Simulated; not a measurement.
**NbPO5 (P4/nmm): H_i (bond centre, by O), q = +1**

How does the lattice of NbPO5 (P4/nmm) respond to H_i (bond centre, by O) at charge +1, and which states lie at the filling edge? The model is a cell of 84 host atoms with 1 H put in.

Program: an electronic-structure code. Level of theory: plane-wave PAW DFT, PBEsol; relaxation and single points of a defect supercell at fixed charge in a uniform background. Results are calculated unless marked as measured.

### 1. Starting point

The cell holds 85 atoms: 12 Nb, 12 P, 60 O and 1 H. Its edges and angles: a = 9.119 Å, b = 9.119 Å, c = 12.219 Å, α = 90.0°, β = 90.0°, γ = 90.0°. It derives from NbPO5 (space group P4/nmm). Nearest the centre at fractional (0.250, 0.250, 0.329): H85 at 0.00 Å, Nb3 at 0.85 Å, O41 at 0.92 Å, O11 at 2.26 Å, O19 at 2.26 Å, O17 at 2.26 Å, O9 at 2.26 Å, O13 at 3.16 Å. The cell carries charge +1.

As a file:

```xyz
85
Lattice="6.4483 6.4483 0.0000 -6.4483 6.4483 0.0000 0.0000 0.0000 12.2191" Properties=species:S:1:pos:R:3 pbc="T T T"
Nb   -3.2242    6.4483    0.9018
Nb    3.2242    6.4483    0.9018
Nb    0.0000    3.2242    3.1712
Nb    0.0000    9.6725    3.1712
P     0.0000    0.0000    2.0365
P     0.0000    6.4483    2.0365
P    -3.2242    3.2242    2.0365
P     3.2242    3.2242    2.0365
O     0.0000    5.1904    2.9175
O     0.0000   11.6387    2.9175
O     0.0000    1.2580    2.9175
O     0.0000    7.7063    2.9175
O     0.0000    3.2242    0.8671
O     0.0000    9.6725    0.8671
O    -3.2242    6.4483    3.2059
O     3.2242    6.4483    3.2059
O    -1.9662    3.2242    2.9175
O    -1.9662    9.6725    2.9175
O     1.9662    3.2242    2.9175
O     1.9662    9.6725    2.9175
O    -5.1904    6.4483    1.1555
O     1.2580    6.4483    1.1555
O    -3.2242    8.4145    1.1555
O     3.2242    8.4145    1.1555
O    -3.2242    4.4821    1.1555
O     3.2242    4.4821    1.1555
O    -1.2580    6.4483    1.1555
O     5.1904    6.4483    1.1555
Nb   -3.2242    6.4483    4.9749
Nb    3.2242    6.4483    4.9749
Nb    0.0000    3.2242    7.2443
Nb    0.0000    9.6725    7.2443
P     0.0000    0.0000    6.1096
P     0.0000    6.4483    6.1096
P    -3.2242    3.2242    6.1096
P     3.2242    3.2242    6.1096
O     0.0000    5.1904    6.9906
O     0.0000   11.6387    6.9906
O     0.0000    1.2580    6.9906
O     0.0000    7.7063    6.9906
O     0.0000    3.2242    4.9402
O     0.0000    9.6725    4.9402
O    -3.2242    6.4483    7.2789
O     3.2242    6.4483    7.2789
O    -1.9662    3.2242    6.9906
O    -1.9662    9.6725    6.9906
O     1.9662    3.2242    6.9906
O     1.9662    9.6725    6.9906
O    -5.1904    6.4483    5.2285
O     1.2580    6.4483    5.2285
O    -3.2242    8.4145    5.2285
O     3.2242    8.4145    5.2285
O    -3.2242    4.4821    5.2285
O     3.2242    4.4821    5.2285
O    -1.2580    6.4483    5.2285
O     5.1904    6.4483    5.2285
Nb   -3.2242    6.4483    9.0479
Nb    3.2242    6.4483    9.0479
Nb    0.0000    3.2242   11.3173
Nb    0.0000    9.6725   11.3173
P     0.0000    0.0000   10.1826
P     0.0000    6.4483   10.1826
P    -3.2242    3.2242   10.1826
P     3.2242    3.2242   10.1826
O     0.0000    5.1904   11.0636
O     0.0000   11.6387   11.0636
O     0.0000    1.2580   11.0636
O     0.0000    7.7063   11.0636
O     0.0000    3.2242    9.0132
O     0.0000    9.6725    9.0132
O    -3.2242    6.4483   11.3520
O     3.2242    6.4483   11.3520
O    -1.9662    3.2242   11.0636
O    -1.9662    9.6725   11.0636
O     1.9662    3.2242   11.0636
O     1.9662    9.6725   11.0636
O    -5.1904    6.4483    9.3016
O     1.2580    6.4483    9.3016
O    -3.2242    8.4145    9.3016
O     3.2242    8.4145    9.3016
O    -3.2242    4.4821    9.3016
O     3.2242    4.4821    9.3016
O    -1.2580    6.4483    9.3016
O     5.1904    6.4483    9.3016
H     0.0000    3.2242    4.0245
```

The host's dielectric constants go in as inputs: (4.22, 4.22, 4.06) for the electrons alone, (14.19, 14.19, 7.81) with the ions, from a response run on this crystal (DFPT, PBEsol) at that run's own cell.

The cell's shortest repeat is 9.1 Å.

### 2. Geometry, PBEsol

Random displacements of about 0.05 Å break the site symmetry at the start, so that the relaxation can reach a distorted minimum if there is one. Forces are taken at the zone centre alone. The cell holds 1 electron fewer than the neutral one, with a uniform background that keeps it neutral on the whole.

qp1.relax_smeared/input.yaml reads:

```yaml
crystal:
  lattice:
    - [6.44834444, 6.44834444, 0.0]
    - [-6.44834444, 6.44834444, 0.0]
    - [0.0, 0.0, 4.07303913]
  atoms:
    - { symbol: Nb, position: [0.25, 0.75, 0.22141388] }
    - { symbol: Nb, position: [0.75, 0.25, 0.22141388] }
    - { symbol: Nb, position: [0.25, 0.25, 0.77858612] }
    - { symbol: Nb, position: [0.75, 0.75, 0.77858612] }
    - { symbol: P, position: [0.0, 0.0, 0.5] }
    - { symbol: P, position: [0.5, 0.5, 0.5] }
    - { symbol: P, position: [0.0, 0.5, 0.5] }
    - { symbol: P, position: [0.5, 0.0, 0.5] }
    - { symbol: O, position: [0.40245816, 0.40245816, 0.71630464] }
    - { symbol: O, position: [0.90245816, 0.90245816, 0.71630464] }
    - { symbol: O, position: [0.09754184, 0.09754184, 0.71630464] }
    - { symbol: O, position: [0.59754184, 0.59754184, 0.71630464] }
    - { symbol: O, position: [0.25, 0.25, 0.21289883] }
    - { symbol: O, position: [0.75, 0.75, 0.21289883] }
    - { symbol: O, position: [0.25, 0.75, 0.78710117] }
    - { symbol: O, position: [0.75, 0.25, 0.78710117] }
    - { symbol: O, position: [0.09754184, 0.40245816, 0.71630464] }
    - { symbol: O, position: [0.59754184, 0.90245816, 0.71630464] }
    - { symbol: O, position: [0.40245816, 0.09754184, 0.71630464] }
    - { symbol: O, position: [0.90245816, 0.59754184, 0.71630464] }
    - { symbol: O, position: [0.09754184, 0.90245816, 0.28369536] }
    - { symbol: O, position: [0.59754184, 0.40245816, 0.28369536] }
    - { symbol: O, position: [0.40245816, 0.90245816, 0.28369536] }
    - { symbol: O, position: [0.90245816, 0.40245816, 0.28369536] }
    - { symbol: O, position: [0.09754184, 0.59754184, 0.28369536] }
    - { symbol: O, position: [0.59754184, 0.09754184, 0.28369536] }
    - { symbol: O, position: [0.40245816, 0.59754184, 0.28369536] }
    - { symbol: O, position: [0.90245816, 0.09754184, 0.28369536] }
  supercell: [1, 1, 3]
  defects: [{ interstitial: { symbol: H, position: [0.25, 0.25, 0.329359] } }]
total_charge: 1
basis:
  ecutwfc: 420
  xc_grid: 2
hamiltonian:
  xc: pbesol
kpoints:
  mp_grid: { grid: [1, 1, 1] }
scf:
  occupations: { method: fermi_dirac, width: 0.01 }
  max_iter: 80
output:
  forces: true
  charged_corrections: { epsilon: [4.22, 4.22, 4.06], static_epsilon: [14.19, 14.19, 7.81] }
relax:
  f_tol: 0.01
  max_steps: 80
  random_displacement: { amplitude: 0.05, seed: 7 }
checkpoint:
  write: "../qp1.relax_smeared.run"
  compress: false
  write_wavefunctions: true
  write_every: 100000
```

The run is started by

```bash
$ dft run input.yaml --threads 4 --pin off --max-ram 7536MiB --backend cpu --events-out ev --progress --plain --runs-dir out
```

Numbers of over 12 decimals in the logs are rounded to 6 here.

The log of the run:

```text
[... repeated set-up lines and file paths are left out, and long positions are rounded to six places ...]
Engine: dft, x86_64-unknown-linux-gnu
Pseudopotentials: kind: paw
Pseudopotential: Nb, paw, valence charge 13, recommended cutoff 420 eV (normal), Nb.paw
Pseudopotential: P, paw, valence charge 5, recommended cutoff 420 eV (normal), P.paw
Pseudopotential: O, paw, valence charge 6, recommended cutoff 420 eV (normal), O.paw
Pseudopotential: H, paw, valence charge 1, recommended cutoff 420 eV (normal), H.paw
Functional definition: PBEsol
  exchange = pbesol_x
  correlation = pbesol_c
Crystal: 85 atoms, lattice volume = 1016.170 Å³
Basis set: ecut = 420 eV, 19877 PW (Γ), exchange–correlation on 128×128×180 points (8 copies of the dense FFT grid, shifted against one another)
Bands: 373, of which v1, the nominal top of the filled ones, is band 288 counted from 1 (287 counted from 0)
Symmetry: 1 space group operations
k-points: 1
Non-local potential: Nb, projectors of the file, l = 0: 3, l = 1: 2, l = 2: 2, l = 3: 1
Non-local potential: P, projectors of the file, l = 0: 2, l = 1: 2, l = 2: 2
Non-local potential: O, projectors of the file, l = 0: 2, l = 1: 2, l = 2: 1
Non-local potential: H, projectors of the file, l = 0: 2, l = 1: 1
PAW form: soft (Blöchl's): semilocal exchange-correlation on the pseudo side does not see the compensation charge
PAW frozen core: Nb, regenerated for the run's functional, and the local potential with it (the file was generated under x = pbe(κ = 0.804, μ = 0.219515), c = pbe(β = 0.066725))
PAW frozen core: P, regenerated for the run's functional, and the local potential with it (the file was generated under x = pbe(κ = 0.804, μ = 0.219515), c = pbe(β = 0.066725))
PAW frozen core: O, regenerated for the run's functional, and the local potential with it (the file was generated under x = pbe(κ = 0.804, μ = 0.219515), c = pbe(β = 0.066725))
PAW one-centre angular grid: Nb, 590 points (default); XC on 64 Gauss nodes
PAW one-centre angular grid: P, 110 points (default); XC on 64 Gauss nodes
PAW one-centre angular grid: O, 110 points (default); XC on 64 Gauss nodes
PAW one-centre angular grid: H, 110 points (default); XC on 64 Gauss nodes
Initial density: superposition of atomic densities (neutral atoms scaled as one to the charged cell's electrons: chi_scale 0, normalization atom), corrected by the library's trained network
Initial wavefunctions: pseudopotential atomic-orbital guess
Functional: x = pbesol(κ = 0.804, μ = 0.123457), c = pbesol(β = 0.046)
SCF iter   1: F=—  HF=-96538.303348 eV  |F-HF|=—  |Δ(HF+E_count)|=         —  Δρ=2.82e-2  dr2=1.14e1  ethr=1.77e-3  ⟨swp⟩=8.0  Hψ=1694  notcnv=0  defer=37
preconditioner: auto → Resta (q_TF=auto, 2.482 Å⁻¹)  ε∞=4.7  [insulator: Δε(μ)=1.497 eV  Ē_g=13.357 eV  σ=0.010 eV  W_gap=1.00  n_scr=252 (ndim 8)  ℏωp=25.5 eV  f_vac=0.074  D(μ)=0.00/eV (n_scr^D=0)  ε∞_Penn≈4.7]
SCF iter   2: F=—  HF=-96536.546827 eV  |F-HF|=—  |Δ(HF+E_count)|=    1.76e0  Δρ=1.50e-2  dr2=2.25e0  ethr=1.77e-3  ⟨swp⟩=4.0  Hψ=727  notcnv=0  defer=81
SCF iter   3: F=—  HF=-96536.125617 eV  |F-HF|=—  |Δ(HF+E_count)|=   4.21e-1  Δρ=3.97e-3  dr2=2.16e-1  ethr=3.90e-4  ⟨swp⟩=4.0  Hψ=1006  notcnv=0  defer=81
SCF iter   4: F=—  HF=-96536.082567 eV  |F-HF|=—  |Δ(HF+E_count)|=   4.31e-2  Δρ=2.52e-3  dr2=7.73e-2  ethr=3.75e-5  ⟨swp⟩=6.0  Hψ=822  notcnv=0  defer=81
SCF iter   5: F=—  HF=-96536.070175 eV  |F-HF|=—  |Δ(HF+E_count)|=   1.24e-2  Δρ=9.35e-4  dr2=1.33e-2  ethr=1.34e-5  ⟨swp⟩=5.0  Hψ=578  notcnv=0  defer=81
SCF iter   6: F=—  HF=-96536.068569 eV  |F-HF|=—  |Δ(HF+E_count)|=   1.61e-3  Δρ=3.79e-4  dr2=2.01e-3  ethr=2.31e-6  ⟨swp⟩=4.0  Hψ=574  notcnv=0  defer=81
SCF iter   7: F=—  HF=-96536.071219 eV  |F-HF|=—  |Δ(HF+E_count)|=   2.65e-3  Δρ=2.45e-4  dr2=6.46e-4  ethr=3.49e-7  ⟨swp⟩=2.0  Hψ=653  notcnv=0  defer=81
SCF iter   8: F=—  HF=-96536.071200 eV  |F-HF|=—  |Δ(HF+E_count)|=   1.98e-5  Δρ=9.60e-5  dr2=9.48e-5  ethr=1.12e-7  ⟨swp⟩=2.0  Hψ=483  notcnv=0  defer=81
SCF iter   9: F=—  HF=-96536.071235 eV  |F-HF|=—  |Δ(HF+E_count)|=   3.51e-5  Δρ=5.35e-5  dr2=3.37e-5  ethr=1.65e-8  ⟨swp⟩=3.0  Hψ=626  notcnv=0  defer=81
SCF iter  10: F=—  HF=-96536.071236 eV  |F-HF|=—  |Δ(HF+E_count)|=   9.77e-7  Δρ=1.95e-5  dr2=4.19e-6  ethr=5.85e-9  ⟨swp⟩=2.0  Hψ=566  notcnv=0  defer=81
SCF iter  11: F=-96536.071238 eV  HF=-96536.071238 eV  |F-HF|=1.34e-7  |Δ(HF+E_count)|=   2.16e-6  Δρ=1.01e-5  dr2=1.21e-6  ethr=4.34e-10  ⟨swp⟩=4.0  Hψ=1099  notcnv=0
SCF 1 converged in 11 iterations: F = -96536.071238 eV  dr2 = 1.21e-6
  greatest PAW one-centre occupation: 1.003 electrons in one spin orbital (limit 2), on the Nb atom at site 2 (counted from 0), in its partial waves of l = 1
relax step   1: F+E_penalty+E_count = -96536.07123762 eV  Δ(F+E_penalty+E_count) = +0.000e0 eV  max|allowed force component| = 7.304e1 eV/Å  Δτ_max = 0.0000 Å  (11 SCF iters, dr2 threshold 2.50e-6 eV, accepted)
[... the SCF cycles and remarks between the steps are left out from here to the last step ...]
relax step   2: F+E_penalty+E_count = -96550.72836456 eV  Δ(F+E_penalty+E_count) = -1.466e1 eV  max|allowed force component| = 1.528e1 eV/Å  Δτ_max = 0.1988 Å  (8 SCF iters, dr2 threshold 1.00e-4 eV, accepted)
relax step   3: F+E_penalty+E_count = -96553.62321264 eV  Δ(F+E_penalty+E_count) = -2.895e0 eV  max|allowed force component| = 7.234e0 eV/Å  Δτ_max = 0.1231 Å  (7 SCF iters, dr2 threshold 1.00e-4 eV, accepted)
relax step   4: F+E_penalty+E_count = -96555.14562164 eV  Δ(F+E_penalty+E_count) = -1.522e0 eV  max|allowed force component| = 4.402e0 eV/Å  Δτ_max = 0.2000 Å  (7 SCF iters, dr2 threshold 1.00e-4 eV, accepted)
relax step   5: F+E_penalty+E_count = -96556.38300542 eV  Δ(F+E_penalty+E_count) = -1.237e0 eV  max|allowed force component| = 3.453e0 eV/Å  Δτ_max = 0.1978 Å  (6 SCF iters, dr2 threshold 1.00e-4 eV, accepted)
relax step   6: F+E_penalty+E_count = -96557.12228402 eV  Δ(F+E_penalty+E_count) = -7.393e-1 eV  max|allowed force component| = 3.537e0 eV/Å  Δτ_max = 0.1988 Å  (6 SCF iters, dr2 threshold 1.00e-4 eV, accepted)
relax step   7: F+E_penalty+E_count = -96557.68933476 eV  Δ(F+E_penalty+E_count) = -5.671e-1 eV  max|allowed force component| = 2.365e0 eV/Å  Δτ_max = 0.1949 Å  (6 SCF iters, dr2 threshold 1.00e-4 eV, accepted)
relax step   8: F+E_penalty+E_count = -96558.09324044 eV  Δ(F+E_penalty+E_count) = -4.039e-1 eV  max|allowed force component| = 1.424e0 eV/Å  Δτ_max = 0.1948 Å  (6 SCF iters, dr2 threshold 1.00e-4 eV, accepted)
[...]
relax step  20: F+E_penalty+E_count = -96558.65837375 eV  Δ(F+E_penalty+E_count) = -5.381e-4 eV  max|allowed force component| = 2.347e-2 eV/Å  Δτ_max = 0.0066 Å  (7 SCF iters, dr2 threshold 1.58e-7 eV, accepted)
relax step  21: F+E_penalty+E_count = -96558.65866265 eV  Δ(F+E_penalty+E_count) = -2.889e-4 eV  max|allowed force component| = 2.304e-2 eV/Å  Δτ_max = 0.0047 Å  (6 SCF iters, accepted)
relax step  22: F+E_penalty+E_count = -96558.65899851 eV  Δ(F+E_penalty+E_count) = -3.359e-4 eV  max|allowed force component| = 3.410e-2 eV/Å  Δτ_max = 0.0099 Å  (6 SCF iters, dr2 threshold 1.58e-7 eV, accepted)
relax step  23: F+E_penalty+E_count = -96558.65968735 eV  Δ(F+E_penalty+E_count) = -6.888e-4 eV  max|allowed force component| = 3.985e-2 eV/Å  Δτ_max = 0.0146 Å  (6 SCF iters, dr2 threshold 1.12e-6 eV, accepted)
relax step  24: F+E_penalty+E_count = -96558.66052228 eV  Δ(F+E_penalty+E_count) = -8.349e-4 eV  max|allowed force component| = 6.389e-2 eV/Å  Δτ_max = 0.0311 Å  (6 SCF iters, dr2 threshold 1.59e-6 eV, accepted)
relax step  25: F+E_penalty+E_count = -96558.66131027 eV  Δ(F+E_penalty+E_count) = -7.880e-4 eV  max|allowed force component| = 9.033e-2 eV/Å  Δτ_max = 0.0457 Å  (6 SCF iters, dr2 threshold 4.08e-6 eV, accepted)
relax step  26: F+E_penalty+E_count = -96558.66617278 eV  Δ(F+E_penalty+E_count) = -4.863e-3 eV  max|allowed force component| = 2.108e-1 eV/Å  Δτ_max = 0.0650 Å  (7 SCF iters, dr2 threshold 8.16e-6 eV, accepted)
relax step  27: F+E_penalty+E_count = -96558.67207682 eV  Δ(F+E_penalty+E_count) = -5.904e-3 eV  max|allowed force component| = 1.297e-1 eV/Å  Δτ_max = 0.0552 Å  (5 SCF iters, dr2 threshold 4.44e-5 eV, accepted)
relax step  28: F+E_penalty+E_count = -96558.67450282 eV  Δ(F+E_penalty+E_count) = -2.426e-3 eV  max|allowed force component| = 9.643e-2 eV/Å  Δτ_max = 0.0254 Å  (6 SCF iters, dr2 threshold 6.37e-6 eV, accepted)
relax step  29: F+E_penalty+E_count = -96558.67593985 eV  Δ(F+E_penalty+E_count) = -1.437e-3 eV  max|allowed force component| = 3.732e-2 eV/Å  Δτ_max = 0.0107 Å  (5 SCF iters, dr2 threshold 3.52e-6 eV, accepted)
relax step  30: F+E_penalty+E_count = -96558.67686084 eV  Δ(F+E_penalty+E_count) = -9.210e-4 eV  max|allowed force component| = 2.913e-2 eV/Å  Δτ_max = 0.0143 Å  (8 SCF iters, dr2 threshold 2.09e-7 eV, accepted)
relax step  31: F+E_penalty+E_count = -96558.67695497 eV  Δ(F+E_penalty+E_count) = -9.413e-5 eV  max|allowed force component| = 2.882e-2 eV/Å  Δτ_max = 0.0077 Å  (7 SCF iters, dr2 threshold 1.27e-7 eV, accepted)
relax step  32: F+E_penalty+E_count = -96558.67706905 eV  Δ(F+E_penalty+E_count) = -1.141e-4 eV  max|allowed force component| = 5.458e-3 eV/Å  Δτ_max = 0.0046 Å  (5 SCF iters, dr2 threshold 5.06e-7 eV, accepted)
iter 1 solved again at ethr=4.71e-11 eV; its pass at ethr=3.10e-3 eV (dr2=2.71e-7 eV) is discarded
SCF iter   1: F=—  HF=-96558.677441 eV  |F-HF|=—  |Δ(HF+E_count)|=         —  Δρ=5.99e-6  dr2=2.71e-7  ethr=4.71e-11  ⟨swp⟩=2.0  Hψ=1292  notcnv=0  defer=78
SCF iter   2: F=—  HF=-96558.677069 eV  |F-HF|=—  |Δ(HF+E_count)|=   3.72e-4  Δρ=3.58e-6  dr2=1.29e-7  ethr=4.70e-11  ⟨swp⟩=3.0  Hψ=696  notcnv=0  defer=78
SCF iter   3: F=-96558.677069 eV  HF=-96558.677069 eV  |F-HF|=9.60e-9  |Δ(HF+E_count)|=   3.67e-9  Δρ=1.84e-6  dr2=3.42e-8  ethr=1.74e-11  ⟨swp⟩=4.0  Hψ=905  notcnv=0
SCF 33 converged in 3 iterations: F = -96558.677069 eV  dr2 = 3.42e-8
relax step  33: F+E_penalty+E_count = -96558.67706914 eV  Δ(F+E_penalty+E_count) = -8.952e-8 eV  max|allowed force component| = 5.448e-3 eV/Å  Δτ_max = 0.0000 Å  (3 SCF iters, accepted)
NSCF: frozen V_eff on 1 k-points
the band table was solved once a step of the walk had ended and its energy, with any forces and stress, was formed, with the checks that follow a solve (1547 applications of the Hamiltonian). They found nothing against the state; [...]
SCF converged after 3 iterations
Free energy (F): -96558.677069 eV
Harris-Foulkes:  -96558.677069 eV  (|F-HF|=9.60e-9)
Internal energy: -96558.677069 eV  (E = F + TS)
E sigma→0 (E₀):  -96558.677069 eV
Fermi energy:    7.089819 eV
--- Per-component energies (eV) ---
  E_band       = -3644.269567
  E_kinetic    = 16216.195300
  E_local      = -38612.168579  (includes V_loc(G=0)·N_el)
  E_nonlocal   = 4662.952869
  E_hartree    = 13260.586525
  E_xc         = -7200.291976
  E_vxc        = -8889.154891  (∫ρ·V_xc dr)
  E_paw        = -52006.646810  (= ΣΔE_a)
  E_vpaw       = -3543.414930  (= ΣTr[D̂ρ^β])
  E_aug_tail   = 0.147440  (compensation charges beyond the density's cutoff)
  E_ewald      = -32884.386772
  E_core_change = 4.934934  (= ΣΔE_core)
  E_smearing   = -0.000000  (= −TS)
  E_closure    = 0.000000  (closes the sum)
  E_deformation_potential = 14.302971  (in the stress; not in F)
  Σ components = -96558.677069   (vs F -96558.677069, Δ=0.00e0)
--- Forces (eV/Å), atoms counted from 1 ---
  atom   1  Nb     0.00057734    -0.00060245     0.00014502
  atom   2  Nb    -0.00047937     0.00034381    -0.00032096
  atom   3  Nb     0.00213252     0.00258945     0.00178474
  [... 5 atoms left out ...]
  atom   9  O      0.00160114    -0.00051298    -0.00044694
  [... 1 atom left out ...]
  atom  11  O     -0.00010523    -0.00100501    -0.00201183
  [... 1 atom left out ...]
  atom  13  O     -0.00107701    -0.00054421     0.00066965
  [... 3 atoms left out ...]
  atom  17  O     -0.00059719     0.00061431     0.00008490
  [... 1 atom left out ...]
  atom  19  O     -0.00132884    -0.00044163     0.00046658
  [... 11 atoms left out ...]
  atom  31  Nb     0.00381728    -0.00461154    -0.00087170
  [... 5 atoms left out ...]
  atom  37  O     -0.00059885    -0.00264076    -0.00116500
  [... 3 atoms left out ...]
  atom  41  O     -0.00162464     0.00239691     0.00005163
  [... 43 atoms left out ...]
  atom  85  H      0.00013847     0.00053925    -0.00136838
  max |Σ_I F_I| component: 2.66e-5 eV/Å
--- Charged-cell corrections in eV (Makov–Payne, q = +1.000 e, ε = [14.190, 14.190, 7.810]) ---
  F (periodic)     = -96558.677069  (uncorrected; the corrections below are reported, never added to it)
  E_corr1          = +0.150655  (monopole, q²α_M/2ε̄L, of the cell on which ε is isotropic)
  F Makov-Payne    = -96558.526414  (F + E_corr1; no measured alignment; for a localised charge, not one spread in a band: unchecked)
  no potential alignment in this run, which stands beside a crystal: run the host's input off dft write-host-input, and read the two finished runs by dft place-levels (neither reads a slab, a wire or a sheet, whose cell leaves a vacuum)
--- Band table (eV) ---
  k-point 0: bands = ["-49.5640", "-49.3054", "-49.1208", "-48.9383", [... 365 left out ...] "15.7484", "15.7534", "15.7613", "15.7897"]
--- Relaxed structure (33 steps of the walk, 31 accepted, 0 SCFs on fresh bases) ---
  F+E_penalty+E_count = -96558.67706914 eV   max|allowed force component| = 5.448e-3 eV/Å
  atoms:
    - { symbol: Nb, position: [0.249542, 0.748311, 0.072249] }
    - { symbol: Nb, position: [0.749319, 0.248634, 0.072693] }
    - { symbol: Nb, position: [0.248721, 0.245693, 0.239540] }
    [... 5 atoms left out ...]
    - { symbol: O, position: [0.408773, 0.391430, 0.231114] }
    [... 1 atom left out ...]
    - { symbol: O, position: [0.091455, 0.101927, 0.238358] }
    [... 1 atom left out ...]
    - { symbol: O, position: [0.250019, 0.250466, 0.073306] }
    [... 3 atoms left out ...]
    - { symbol: O, position: [0.103908, 0.406092, 0.231776] }
    [... 1 atom left out ...]
    - { symbol: O, position: [0.392339, 0.086934, 0.237154] }
    [... 11 atoms left out ...]
    - { symbol: Nb, position: [0.249829, 0.247011, 0.596633] }
    [... 5 atoms left out ...]
    - { symbol: O, position: [0.412554, 0.389406, 0.577295] }
    [... 3 atoms left out ...]
    - { symbol: O, position: [0.257009, 0.285183, 0.397620] }
    [... 43 atoms left out ...]
    - { symbol: H, position: [0.281691, 0.391116, 0.403567] }
```

Wall time 2.2 min (4 threads of Intel Xeon 6975P-C (Granite Rapids), shared host); peak memory 1.5 GiB; 8.1 min of CPU time.

[end of part 1 of 2]

[Logs are printed without paths, hosts, clocks, repeated set-up lines and the standing remarks that a program may print on its own settings, such as how far it seeks lower states.]

[Hosts, paths, dates, database ids (printed as entryN), source tags and the programs' standing remarks are cut or masked in the printed files.]

[A defect's name tells the site on which it was built; relaxed atoms can leave that site.]

[For some hosts the program warned that the k-mesh of the response run may be too coarse for force constants and the static dielectric constant; such warnings are not shown here.]
